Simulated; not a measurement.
# Lattice dynamics of C (Fd-3m, 2 atoms in the cell)

Wanted: phonon frequencies of C (Fd-3m, 2 atoms in the cell) and what follows from them.

Program: an electronic-structure code. Level of theory: DFT PBE, scalar-relativistic, plane waves, PAW. Results are calculated unless marked as measured.

The experiments to compare with:

For C, diamond (bulk crystal), “Fermi level pinning by defects can explain the large reported carbon 1s binding energy variations in diamond” (2019, arxiv:1902.02958) quotes earlier work: lattice constant a (cubic lattice constant, experimental literature value) 3.5669 Å [literature value used as input for the calculation cells; temperature not stated].

“Damage-free highly efficient plasma-assisted polishing of a 20-mm square large mosaic single crystal diamond substrate” (2020, pmc:7655941) reports for C, diamond, by confocal micro-Raman, 532 nm excitation (mosaic (100) single crystal grown by microwave plasma CVD with nitrogen addition, plasma-assisted polished area): Raman mode (first-order diamond Raman line (zone-centre optical phonon), average …) 1332.9 cm⁻¹ [average over several points on polished mosaic CVD crystal; slightly shifted and …].

Report form: the programs' logs are mostly left out.

**1. The structure**

The structure is cubic, space group Fd-3m (No. 227). The conventional cell has a = 3.567 Å, b = 3.567 Å, c = 3.567 Å, α = 90.00°, β = 90.00°, γ = 90.00°. Nearest to C lie 4 C at 1.54 Å.

**2. Bringing the structure to rest**

The cell and atoms are relaxed, since residual forces and stress would shift the frequencies.

input.yaml

```yaml
crystal:
  lattice:
    - [0.0, 1.78337, 1.78337]
    - [1.78337, 0.0, 1.78337]
    - [1.78337, 1.78337, 0.0]
  atoms:
    - { symbol: C, position: [0.0, 0.0, 0.0] }
    - { symbol: C, position: [0.25, 0.25, 0.25] }
kpoints:
  mp_grid: { grid: [10, 10, 10] }
hamiltonian:
  xc: pbe
scf:
  occupations: { method: gaussian, width: 0.02 }
output:
  forces: true
  stress: true
  eigenvalues: true
relax:
  adjacent_minimum: "off"
  f_tol: 0.005
  max_steps: 80
  cell: { stress_tol: 0.05 }
```

Run with:

```sh
dft run input.yaml --threads 4 --pin off --max-ram 8192MiB --backend cpu --events-out ev --progress --plain --runs-dir out
```

The job ended after 2.1 s (4 threads of Intel Xeon at 2.50GHz (Skylake/Cascade Lake), shared host; peak memory 0.29 GiB).

The steps of the relaxation:

```tsv
step	energy less that of the first step (eV)	largest force component (eV/Å)	pressure (GPa)	volume (Å³)
1	0.0000	0.0000	1.76	11.34
2	0.0000	0.0000	0.68	11.37
3	0.0000	0.0000	0.00	11.39
4*	-0.0003	0.0000	0.04	11.39
```

Relaxation steps marked * repeat the geometry before them on a plane-wave basis chosen anew for their cell, so energy and pressure can jump there.

Forces are held to the 48 operations that the run works with; a distortion that breaks them can't arise in this run.

```tsv
conventional cell, symmetrised	before	after	change
a (Å)	3.567	3.571	+0.1 %
b (Å)	3.567	3.571	+0.1 %
c (Å)	3.567	3.571	+0.1 %
volume (Å³/atom)	5.67	5.69	+0.4 %
```

The relaxed structure:

```xyz
2
Lattice="0.0000 1.7857 1.7857 1.7857 0.0000 1.7857 1.7857 1.7857 0.0000" Properties=species:S:1:pos:R:3 pbc="T T T"
C     0.0000    0.0000    0.0000
C     0.8929    0.8929    0.8929
```

This step gave:

```
pressure           : 0.04397 GPa
gap on the k-mesh  : 4.169 eV
volume per atom    : 5.694 Å³
direct gap on mesh : 5.583 eV
```

In this step the volume went from 5.67 to 5.69 Å³/atom.

**3. Relaxing to small forces for the phonons**

Phonons need a cell at rest on their own settings, so the relaxation is repeated with tight tolerances on forces and stress on the k mesh and occupations of the first response run.

input.yaml, the sections that differ from step 2:

```yaml
crystal:
  lattice:
    - [0.0, 1.785713277, 1.785713277]
    - [1.785713277, 0.0, 1.785713277]
    - [1.785713277, 1.785713277, 0.0]
  atoms:
    - { symbol: C, position: [0.0, 0.0, 0.0] }
    - { symbol: C, position: [0.25, 0.25, 0.25] }
scf:
  occupations: { method: fixed }
relax:
  adjacent_minimum: "off"
  f_tol: 0.001
  max_steps: 60
  cell: { stress_tol: 0.01 }
# kpoints, hamiltonian, output: as in step 2
```

The job ended after 1.6 s (4 threads; peak memory 0.28 GiB).

Little changed from the start: no atom moved by 0.005 Å and no cell edge by 0.1 %.

Numbers from this step:

```
pressure        : 9.40e-6 GPa
volume per atom : 5.695 Å³
```

The forces vanish by symmetry and the pressure is 0.000 GPa, within the tolerances set. The cell now holds 5.69 Å³/atom.

**4. Modes at Γ**

The zone centre is the only wavevector solved here; it holds the modes that light can see, as far as symmetry allows. The response to a homogeneous field gives the Born charges and the dielectric tensor.

input.yaml, the sections that differ from step 3:

```yaml
crystal:
  lattice:
    - [0.0, 1.7857733055, 1.7857733055]
    - [1.7857733055, 0.0, 1.7857733055]
    - [1.7857733055, 1.7857733055, 0.0]
  atoms:
    - { symbol: C, position: [0.0, 0.0, 0.0] }
    - { symbol: C, position: [0.25, 0.25, 0.25] }
output:
  eigenvalues: true
phonons:
  method: dfpt
  dielectric: true
  rigid_motions: translations
# kpoints, hamiltonian, scf: as in step 3
# relax: removed
```

Run time: 9.8 s. Hardware: 4 threads; peak memory 0.41 GiB; 33 s of CPU time.

Numbers from this step:

* sum-rule residual before enforcement: 2.63e-4 eV/Å²
* miss of the charge sum rule: 6.48e-4 e
* estimated error of the dielectric tensor: 0.01631
* estimated error of the Born charges: 0.004486 e
* point group: m-3m
* highest optical mode at the zone centre (no LO-TO term): 1290 cm⁻¹
* lowest optical zone-centre mode: 1290 cm⁻¹
* mean high-frequency dielectric constant: 5.850
* largest Born charge (third of the trace): 0 e
* mean static dielectric constant: 5.850
* top of the zone-centre spectrum with the field: 1290 cm⁻¹

Patterns of degenerate modes are one choice out of their space. Modes at Γ:

```tsv
mode	frequency (cm⁻¹)	symmetry
1	0.0	acoustic
2	0.0	acoustic
3	0.0	acoustic
4	1290.0	T2g
5	1290.0	T2g
6	1290.0	T2g
```

Displacements in mode 5 (1290.0 cm⁻¹), the largest set to 1:
```
C1   0.00  1.00  0.34
C2   0.00 -1.00 -0.34
```

Optical modes at the zone centre, without and with the macroscopic field of the longitudinal modes; each column is sorted by frequency, so a row need not hold one and the same mode. Modes with and without the field, by row:

```tsv
rank among optical modes	no field (cm⁻¹)	q along (1, 0, 0) (cm⁻¹)
1	1290	1290
2	1290	1290
3	1290	1290
```

The Born charge (rows field, columns displacement) vanishes on all sites.

High-frequency dielectric tensor:

```
5.85 0.00 0.00
0.00 5.85 0.00
0.00 0.00 5.85
```

Static dielectric tensor (ions relaxed, fixed cell):

```
5.85 0.00 0.00
0.00 5.85 0.00
0.00 0.00 5.85
```

Before it was imposed, the acoustic sum rule was missed by 2.6e-4 eV/Å² and the charge sum rule by 6.5e-4 e. Small misses are needed for a sound result but don't prove that mesh and cutoff are converged. The lowest optical mode is real, 1290 cm⁻¹.

**5. Summary of results**

| Quantity | Value |
| --- | --- |
| space group after relaxation (within 0.01 Å) | Fd-3m |
| volume per atom | 5.69 Å³ |
| gap on the k-mesh | 4.17 eV |
| highest optical mode at the zone centre (no LO-TO term) | 1290 cm⁻¹ |
| top of the zone-centre spectrum with the field | 1290 cm⁻¹ |
| lowest optical zone-centre mode | 1290 cm⁻¹ |
| mean high-frequency dielectric constant | 5.85 |
| mean static dielectric constant | 5.85 |
| largest Born charge (third of the trace) | 0 e |
| imaginary modes at Γ (the only wavevector solved) | none |

**Reading.** The structure is stable against zone-centre distortions, since no mode there is imaginary; other wavevectors were not solved, so zone-boundary instabilities are untested. The optical modes at Γ form one degenerate level at 1290 cm⁻¹. No dispersion was computed. No mode is infrared active. The macroscopic field leaves the top of the zone-centre spectrum where it is. Lattice motion adds next to nothing to the dielectric constant. These are harmonic frequencies at zero temperature: anharmonic shifts, linewidths and thermal expansion are left out.

Comparison with the measured values:

| quantity | measured | PBE, PAW |
| --- | --- | --- |
| lattice constant a (Å) | 3.5669 | 3.572 (+0.1 %) |
| Raman mode, first-order diamond Raman … (cm⁻¹) | 1332.9 | 1290 (-3.2 %) |

Measured values from arxiv:1902.02958 (2019) and pmc:7655941 (2020).

**Verdict.** The lattice constant a is off by +0.1 %: good agreement. The Raman mode is off by -3.2 %: fair agreement. The grades are ours: good and fair within 0.7 and 1.5 % for the lattice constant a and 3 and 7 % for the Raman mode. 1 further measured lines are left out: they lack a usable label, or no computed mode of their label or degeneracy could be paired (by label, or within 15 % without labels). For lattice constants and Raman mode the calculation has a static lattice, without zero-point motion or thermal expansion.

[Logs are printed without paths, hosts, clocks, repeated set-up lines and the standing remarks that a program may print on its own settings, such as how far it seeks lower states.]

[Hosts, paths, dates, database ids (printed as entryN), source tags and the programs' standing remarks are cut or masked in the printed files.]
